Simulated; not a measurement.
# The (100) face of bcc W (10-atom slab): surface electronic structure, part 2 of 3

How far below the vacuum do the levels of the (100) face of bcc W (10-atom slab) lie, and where along the normal do they sit? Spin–orbit coupling is left out of the bands unless a step names it.

From the literature, measured:
- Band energy, fourth peak, energy below Fermi level (Ref. 1): 1.5 eV (field emission energy spectroscopy; clean tungsten facet, earlier experiment; seen only in Ref. 1; low-energy tail dominates there in Ref. 2; literature value, positive below Fermi level). Quoted in “Surface States and Resonances in Field Emission from Low Index Facets of Clean Tungsten”, 2001, arxiv:cond-mat/0105500.

DFT, PBEsol, plane-wave PAW, default files, scalar-relativistic.

So far, work function, upper face (eV): step 2 (relaxation) 4.24.

**3. Bands by layer**

This is the main run. States are solved along the surface zone's path and weighed by where they lie along the normal, since photoemission sees the top layers.

File input.yaml:

```yaml
crystal:
  lattice:
    - [3.16469, 0.0, 0.0]
    - [0.0, 3.16469, 0.0]
    - [0.0, 0.0, 30.241105]
  atoms:
    - { symbol: W, position: [1.0, 1.0, 0.7290578677] }
    - { symbol: W, position: [0.5, 0.5, 0.6832552363] }
    - { symbol: W, position: [1.0, 1.0, 0.630012621] }
    - { symbol: W, position: [0.5, 0.5, 0.578486467] }
    - { symbol: W, position: [1.0, 1.0, 0.526162156] }
    - { symbol: W, position: [0.5, 0.5, 0.473837844] }
    - { symbol: W, position: [1.0, 1.0, 0.421513533] }
    - { symbol: W, position: [0.5, 0.5, 0.369987379] }
    - { symbol: W, position: [1.0, 1.0, 0.3167447637] }
    - { symbol: W, position: [0.5, 0.5, 0.2709421323] }
kpoints:
  mp_grid: { grid: [12, 12, 1] }
scf:
  occupations: { method: fermi_dirac, width: 0.05 }
  n_extra_bands: 11
hamiltonian:
  xc: pbesol
  pseudopotentials: { kind: paw }
output:
  forces: true
  write_potential: true
  volumetric_format: []
  efg: { contact_densities: true }
  dos:
    projected: true
    de: 0.05
    e_range: [-30, 12]
    method: { smearing: { sigma: 0.15, scheme: gaussian } }
  eigenstates:
    kpoints:
      - [0.5, 0.5, 0.0]
      - [0.475, 0.475, 0.0]
      - [0.45, 0.45, 0.0]
      - [0.425, 0.425, 0.0]
      - [0.4, 0.4, 0.0]
      - [0.375, 0.375, 0.0]
      # [... 40 more points ...]
      - [0.5, 0.42857143, 0.0]
      - [0.5, 0.46428571, 0.0]
    e_range: [-8.0, 4.0]
    unfold:
      supercell_matrix: [[1, 0, 0], [0, 1, 0], [0, 0, 1]]
      layers:
        axis: 3
        edges: [0.138672, 0.343366, 0.427575, 0.572425, 0.656633, 0.861328]
```

Started as:

```console
$ dft run input.yaml --threads 4 --pin off --max-ram 12288MiB --backend cpu --events-out ev --progress --plain --runs-dir out
```

Numbers of over 12 decimals in the logs are rounded to 6 here.

The log of the run:

```text
[...]
W: output.efg is read without spin–orbit coupling, which moves field gradients at and beside such atoms by some per cent and up to a factor of two; PAW files take it under magnetization.noncollinear and magnetization.spin_orbit
[...]
Crystal: 10 atoms, lattice volume = 302.873 Å³
Basis set: ecut = 420 eV, 5941 PW (Γ), exchange–correlation on 48×48×432 points (8 copies of the dense FFT grid, shifted against one another)
Bands: 81, of which v1, the nominal top of the filled ones, is band 70 counted from 1 (69 counted from 0)
Symmetry: 16 space group operations
[...]
k-points: 28 of 144
[...]
SCF iter   1: F=—  HF=-102560.295065 eV  |F-HF|=—  |Δ(HF+E_count)|=         —  Δρ=6.21e-3  dr2=5.62e-1  ethr=1.77e-3  ⟨swp⟩=8.6  Hψ=10420  notcnv=0  defer=3
[...]
SCF iter   9: F=-102560.247483 eV  HF=-102560.247483 eV  |F-HF|=1.31e-8  |Δ(HF+E_count)|=   2.53e-7  Δρ=1.80e-6  dr2=1.97e-8  ethr=7.14e-11  ⟨swp⟩=18.9  Hψ=19858  notcnv=0
SCF 1 converged in 9 iterations: F = -102560.247483 eV  dr2 = 1.97e-8
[...]
NSCF: frozen V_eff on 48 k-points
[...]
SCF converged after 9 iterations
Free energy (F): -102560.247483 eV
[...]
Internal energy: -102560.186526 eV  (E = F + TS)
E sigma→0 (E₀):  -102560.217005 eV
Entropy (-TS):   -0.060956 eV (-6.096 meV/atom)
Fermi energy:    9.736050 eV
[...]
--- Forces (eV/Å), atoms counted from 1 ---
  atom   1  W      0.00000000     0.00000000     0.07422417
  atom   2  W      0.00000000     0.00000000    -0.07275142
  atom   3  W      0.00000000     0.00000000     0.01172807
  atom   4  W      0.00000000     0.00000000    -0.14715177
  atom   5  W      0.00000000     0.00000000    -0.20699082
  atom   6  W      0.00000000     0.00000000     0.20699082
  atom   7  W      0.00000000     0.00000000     0.14715177
  atom   8  W      0.00000000     0.00000000    -0.01172807
  atom   9  W      0.00000000     0.00000000     0.07275142
  atom  10  W      0.00000000     0.00000000    -0.07422417
  max |Σ_I F_I| component: 6.94e-17 eV/Å
--- PAW observables at the nuclei: V_zz in 10²¹ V/m², potentials from the cell's mean, atoms counted from 1 ---
  atom   1  W  V_zz =   +36.434452   η = 0.0000   by run symmetry: allowed
            electrostatic potential = -14805.862023 V   contact ρ = 8810995.347958 e/Å³
  atom   2  W  V_zz =    -2.837458   η = 0.0000   by run symmetry: allowed
            electrostatic potential = -14806.052461 V   contact ρ = 8811008.321201 e/Å³
  atom   3  W  V_zz =    -1.645622   η = 0.0000   by run symmetry: allowed
            electrostatic potential = -14805.783375 V   contact ρ = 8810979.223246 e/Å³
  atom   4  W  V_zz =    -0.063672   η = 0.0000   by run symmetry: allowed
            electrostatic potential = -14805.868845 V   contact ρ = 8810975.478372 e/Å³
  atom   5  W  V_zz =    +1.418078   η = 0.0000   by run symmetry: allowed
            electrostatic potential = -14805.739745 V   contact ρ = 8810979.637809 e/Å³
  atom   6  W  V_zz =    +1.418078   η = 0.0000   by run symmetry: allowed
            electrostatic potential = -14805.739745 V   contact ρ = 8810979.637809 e/Å³
  atom   7  W  V_zz =    -0.063672   η = 0.0000   by run symmetry: allowed
            electrostatic potential = -14805.868845 V   contact ρ = 8810975.478372 e/Å³
  atom   8  W  V_zz =    -1.645622   η = 0.0000   by run symmetry: allowed
            electrostatic potential = -14805.783375 V   contact ρ = 8810979.223246 e/Å³
  atom   9  W  V_zz =    -2.837458   η = 0.0000   by run symmetry: allowed
            electrostatic potential = -14806.052461 V   contact ρ = 8811008.321201 e/Å³
  atom  10  W  V_zz =   +36.434452   η = 0.0000   by run symmetry: allowed
            electrostatic potential = -14805.862023 V   contact ρ = 8810995.347958 e/Å³
--- Band table (eV; the first three rows and the last of 28) ---
  k-point 0: bands = [... 66 lower, 9.1669, 9.1866, 9.3901, 9.3901, 9.5103, 9.5169, 9.8358, 9.8779, ... 7 higher]
  k-point 1: bands = [... 66 lower, 9.2750, 9.2880, 9.3966, 9.4068, 9.6386, 9.7651, 9.8166, 10.0704, ... 7 higher]
  k-point 2: bands = [... 66 lower, 9.1109, 9.1967, 9.2237, 9.9489, 10.0325, 10.0394, 10.1510, 10.3207, ... 7 higher]
  k-point 27: bands = [... 66 lower, 9.9307, 9.9307, 11.5745, 11.5745, 11.8004, 11.8004, 11.8677, 11.8677, ... 7 higher]
```

It took 29 s on 4 threads of Arm Neoverse V2, shared host; peak memory 1.3 GiB.

This step gave:

* free energy: -102560.2475 eV
* energy at zero smearing: -102560.2170 eV
* smearing term TS: 0.06096 eV
* Fermi energy: 9.736 eV
* zero of energy: Fermi level
* share of occupied states in no projected shell: 0.0215 of the occupied states in the window
* DOS at the Fermi level: 7.333 states/eV/cell
* work function, upper face: 4.222 eV
* work function, lower face: 4.222 eV

A(k,E), total over k along the path and E. Zero: Fermi level.

Values in eV⁻¹, 12 rows by 16 columns, each cell a mean:
```
 0.6  3.6  2.3  2.7  5.1  5.2  4.6  4.9  7.5  5.8  4.2  3.6  3.7  3.1  2.6  1.0
 1.7  1.9  3.7  2.0  3.3  5.5  4.9  5.8  5.9  5.6  4.6  3.4  4.3  1.9  1.8  1.7
 2.2  1.2  1.6  3.5  4.7  7.4  9.8  8.0  4.7  3.4  5.4  7.0  5.0  4.1  1.4  2.2
 2.0  3.0  0.6  1.5  2.6  6.4  9.8  8.7  4.9  6.4  4.7  2.9  3.3  2.9  4.3  2.1
 4.9  6.6  6.4  5.8  8.2  5.3  1.6  3.2  7.6  6.9  6.4  4.4  3.7  7.1  6.6  5.0
 6.7  8.4 12.7 10.0  4.2  0.9  0.4  0.7  3.1  5.6  4.7  8.0  8.0  6.7  6.7  7.1
 9.8  8.0  5.7  7.7  4.5  1.8  1.3  1.7  1.6  1.6  3.9  3.3  4.6  5.4  7.8  9.7
 2.8  3.9  5.2  4.9  5.7  4.8  4.5  4.0  3.7  4.4  3.2  2.6  2.6  4.2  4.5  2.8
 2.5  2.6  2.8  2.4  3.8  5.7  4.2  5.1  5.9  3.6  2.3  3.9  6.8  7.3  2.8  2.4
 2.9  2.4  1.8  1.4  1.2  1.6  4.3  2.9  1.4  2.6  6.0  5.8  3.2  1.0  2.4  2.8
 0.2  0.2  0.7  1.7  1.1  1.2  1.4  1.3  1.3  2.4  1.7  0.5  0.1  0.1  0.1  0.2
 0.0  0.0  0.1  0.8  1.5  1.2  0.4  0.9  1.4  1.6  0.1  0.1  0.1  0.0  0.0  0.0
```
Columns: k along the path (Å⁻¹) from 0 to 3.39; rows upwards: E (eV) from -7.7 to 1.40.

A(k,E), top over k along the path and E. Zero: Fermi level.

Ten even steps from '_' (0.01 eV⁻¹) to '@' (3.84 eV⁻¹), each cell a mean:
```
__::==..::::::::::----..__..::==++++::::::__::..__..--::::__
____==::__..::::......--==----::--......::::::..__==::::____
______**::__..::::----::..::--==::::::....::::..==..__::____
______..****++------==++**++==........::....--++::..--______
________..::----++##@@@@@@@@##==::..::::::::::::++--________
....__________........--++--::--++--::::::::::::__::____....
____..______........::==::==--::..--==::......__....--::____
--::..::::--::....--==______----**++==--::--::..__::::::::--
--==**++--::::::----________..::--::--==::......::----====--
**++++++****====--..____________::::::::==++----::..::--==**
------==****==--______________..__::::::----==++**++****++--
====----::--++::____________________..........::----::----==
__......::::--==++--..______....__________________::::::..__
____..::::::..--::::====++==--....__::--==========::..______
::::....::......::::..______..--==++--..__________--::::::::
____..__________..::..::::::::::..............::--::....____
::........________..::::::::::....__....::::::::....__....::
____________________________________..::::::::______________
__________________..__________..........____________________
______________________......______....______________________
__________________..________________________________________
____________________..______..______________________________
```
Columns: k along the path (Å⁻¹) from 0 to 3.39; rows upwards: E (eV) from -7.7 to 1.40.

A(k,E), middle over k along the path and E. Zero: Fermi level.

Ten even steps from '_' (0.0 eV⁻¹) to '@' (6.0 eV⁻¹), each cell a mean:
```
______..______::==--::..__..::====--::::..__......::________
________________::::..::--::::::::............::..__________
..______________..::--..__..--==--====--::::::____________..
::::______________..::::::::::........::::::....________::::
__....____________..::------::....__..::::::::....____....__
....::____________....::--::..__............::::______::....
____..::__________..--%%%%##==--..::==::....::..::__::..____
......::::......--++++..__..==--++++--::::::::--::==--......
....::::::::::++++--........::==::::::--::..__..--==::::::..
..::----++==++++::..____________==......----::::::::......::
::::==++**@@++::..____________..__----..::--==--::--==----::
@@@@##**==--==::..__________________..--==----====++==##%%@@
::::::..____::::::..__________________..____________..--::::
____..----....--::............______::______________::______
::::....::--::::::--::::..::......--....__________==--::::::
______........__----..::::::::--==::____::::--++**::..______
..__....______..__..----::----::........::::::------::____..
----::..______________......________..::::::--..____..::----
________..____________________......::==--::________________
__________..______________________....______________________
____________..______________________________________________
______________..____..______..____..________________________
```
Columns: k along the path (Å⁻¹) from 0 to 3.39; rows upwards: E (eV) from -7.7 to 1.40.

Peaks of A(k,E) at the labelled points: for each region the eleven nearest the zero at most, each over 6 % of that point's highest, and the highest may be left out; weight and spread sum the levels within three half widths or 0.3 eV, so near peaks share levels. Peaks of the spectral function, the first 40 of 76 rows:

| point | weight on | E (eV) | A (1/eV) | weight near the peak | rms spread of levels (eV) |
| --- | --- | --- | --- | --- | --- |
| M | total | -2.62 | 25.58 | 4 | 0.002 |
| M | total | -2.2 | 13.36 | 2 | 0 |
| M | total | -1.62 | 12.91 | 2 | 0 |
| M | total | -0.76 | 12.61 | 2 | 0 |
| M | total | 0.2 | 12.71 | 2 | 0 |
| M | top | -2.62 | 7.746 | 1.219 | 0.002 |
| M | top | -2.2 | 4.468 | 0.676 | 0 |
| M | top | -1.62 | 3.477 | 0.539 | 0 |
| M | top | -0.76 | 2.234 | 0.353 | 0 |
| M | top | 0.2 | 1.13 | 0.175 | 0 |
| M | middle | -4.48 | 3.862 | 0.595 | 0 |
| M | middle | -3.5 | 15.95 | 3.141 | 0.042 |
| M | middle | -3.04 | 4.057 | 0.597 | 0 |
| M | middle | -2.62 | 3.608 | 0.552 | 0.002 |
| M | middle | -2.2 | 2.401 | 0.357 | 0 |
| M | middle | -1.62 | 3.26 | 0.506 | 0 |
| M | middle | -0.76 | 2.647 | 0.418 | 0 |
| M | middle | 0.2 | 6.242 | 0.988 | 0 |
| Γ | total | -1.94 | 6.655 | 1 | 0 |
| Γ | total | -1.18 | 30.33 | 8 | 0.081 |
| Γ | total | -1.04 | 19.42 | 8 | 0.081 |
| Γ | total | -0.72 | 15.16 | 5 | 0.15 |
| Γ | total | -0.56 | 14.86 | 6 | 0.155 |
| Γ | total | -0.34 | 15.85 | 6 | 0.139 |
| Γ | total | -0.22 | 15.4 | 4 | 0.062 |
| Γ | total | 0.14 | 17.28 | 3 | 0.02 |
| Γ | total | 0.66 | 7.162 | 1 | 0 |
| Γ | total | 0.98 | 18.84 | 3 | 0.009 |
| Γ | top | -1.94 | 0.89 | 0.133 | 0 |
| Γ | top | -1.16 | 2.189 | 0.868 | 0.077 |
| Γ | top | -1.04 | 3.088 | 0.868 | 0.077 |
| Γ | top | -0.72 | 3.915 | 1.261 | 0.151 |
| Γ | top | -0.56 | 3.533 | 1.655 | 0.161 |
| Γ | top | -0.34 | 5.44 | 2.103 | 0.129 |
| Γ | top | -0.22 | 7.007 | 1.646 | 0.061 |
| Γ | top | 0.14 | 4.681 | 0.775 | 0.018 |
| Γ | top | 0.66 | 1.899 | 0.269 | 0 |
| Γ | top | 0.98 | 3.834 | 0.606 | 0.008 |
| Γ | middle | -4.24 | 2.036 | 0.438 | 0.087 |
| Γ | middle | -4.06 | 1.027 | 0.438 | 0.087 |

The DOS has structure finer than the step of the table below, so its rows give means over 0.5 eV, whole bins alone (the curve runs from -11.2 to 1.12 eV). Peaks (eV: height): total -4.58: 10.5, -3.17: 16.4, -2.17: 14.1, -0.38: 9.68; W 5d -4.58: 8.72, -3.17: 15.9, -2.17: 12.6, -0.38: 8.66; W 6s -5.97: 2.41, -5.38: 2.12, -4.58: 1.63, -1.88: 1.35; W 6p* -4.58: 0.200, -1.77: 0.682, -1.07: 0.606, -0.17: 0.638.

* holds the states left over by the projection beside any projected weight of its own. Table of DOS by E, zero at the Fermi level; means over each step; values in states/eV/cell:

```
E (eV)   total     W 5d    W 6s    W 6p*
 -10.0  3.3e-5        0  3.3e-5        0
  -9.5  0.0673   1.1e-4  0.0667   4.8e-4
  -9.0   0.275  0.00148   0.271  0.00336
  -8.5   0.546  0.00821   0.527   0.0104
  -8.0   0.758   0.0285   0.709   0.0200
  -7.5    1.03   0.0774   0.919   0.0306
  -7.0    1.29    0.179    1.07   0.0424
  -6.5    2.00    0.532    1.41   0.0598
  -6.0    4.83     2.73    2.01   0.0928
  -5.5    6.52     4.56    1.84    0.112
  -5.0    7.67     6.07    1.47    0.132
  -4.5    9.74     8.08    1.48    0.184
  -4.0    7.52     6.41   0.955    0.157
  -3.5    9.35     8.87   0.284    0.192
  -3.0    14.5     13.9   0.244    0.314
  -2.5    12.1     11.2   0.576    0.364
  -2.0    13.6     11.8    1.14    0.592
  -1.5    10.1     8.74   0.877    0.518
  -1.0    5.63     4.54   0.590    0.503
  -0.5    8.37     7.39   0.533    0.448
   0.0    7.77     6.72   0.506    0.546
   0.5    5.72     4.94   0.418    0.361
```

This run's widths, added to any smearing of the DOS itself: Gaussian 0.1 eV, Lorentzian 0.05 eV. Table of intensity by binding energy, zero at the Fermi level; values in % of the maximum within 13 eV:

```csv
binding energy (eV),21.2 eV,100 eV,1486.7 eV,8047.8 eV
-1,0.369,0.411,0.361,0.372
0,23.2,27.6,22.1,22.6
1,32.4,35.7,32.1,34.0
2,76.8,78.7,77.6,81.0
3,91.3,93.6,90.5,90.5
4,45.2,49.3,45.0,47.5
5,39.3,39.2,41.2,45.7
6,20.1,20.4,22.9,29.7
7,1.52,2.30,2.77,6.38
8,0.392,0.959,1.27,3.81
9,0.109,0.273,0.383,1.18
10,0.0625,0.0680,0.0695,0.0906
11,0.0457,0.0486,0.0487,0.0581
```

Maxima picked by a test of local sharpness, so broad peaks and shoulders can be missing; peaks within 0.45 eV of a curve's cut are left out. Valence peaks, by row:

| photon energy (eV) | binding energy (eV) | height (% of the maximum within 13 eV) | main shell | its share (%) |
| --- | --- | --- | --- | --- |
| 21.2 | 5.9 | 22.3 | W 5d | 99.47 |
| 21.2 | 5.35 | 36.19 | W 5d | 99.67 |
| 21.2 | 4.55 | 55.57 | W 5d | 99.78 |
| 21.2 | 3.15 | 100 | W 5d | 99.89 |
| 21.2 | 2.2 | 81.74 | W 5d | 99.75 |
| 21.2 | 1.85 | 77.56 | W 5d | 99.67 |
| 21.2 | 0.4 | 59.93 | W 5d | 99.72 |
| 100 | 5.9 | 22.7 | W 5d | 92.37 |
| 100 | 5.35 | 36.73 | W 5d | 95.48 |
| 100 | 4.55 | 57.1 | W 5d | 97.4 |
| 100 | 4.2 | 55.99 | W 5d | 97.36 |
| 100 | 3.15 | 100 | W 5d | 99.7 |
| 100 | 2.2 | 84.02 | W 5d | 98.89 |
| 100 | 1.85 | 79.86 | W 5d | 98.38 |
| 100 | 0.35 | 71.7 | W 5d | 98.99 |
| 1487 | 5.9 | 25.14 | W 5d | 89.63 |
| 1487 | 5.35 | 38.6 | W 5d | 93.97 |
| 1487 | 4.6 | 57.19 | W 5d | 96.75 |
| 1487 | 3.15 | 100 | W 5d | 99.61 |
| 1487 | 2.2 | 82.01 | W 5d | 98.46 |
| 1487 | 1.85 | 78.4 | W 5d | 97.77 |
| 1487 | 0.4 | 56.61 | W 5d | 98.53 |
| 8048 | 7.45 | 5.418 | W 6s | 83.87 |
| 8048 | 5.9 | 32.28 | W 5d | 69.48 |
| 8048 | 5.4 | 44.76 | W 5d | 79.91 |
| 8048 | 4.6 | 61.75 | W 5d | 88.79 |
| 8048 | 3.15 | 100 | W 5d | 98.66 |
| 8048 | 2.2 | 84.41 | W 5d | 94.57 |
| 8048 | 1.85 | 82.17 | W 5d | 92.25 |
| 8048 | 0.4 | 57.19 | W 5d | 94.81 |

(Part 2 of 3 ends here.)

[Logs are printed without paths, hosts, clocks, repeated set-up lines and the standing remarks that a program may print on its own settings, such as how far it seeks lower states.]

[Hosts, paths, dates, database ids (printed as entryN), source tags and the programs' standing remarks are cut or masked in the printed files.]

[Maps of the electrostatic potential energy from the program leave out the sawtooth potential of an applied field or a dipole correction, so their vacuum need not be flat; work functions include it.]
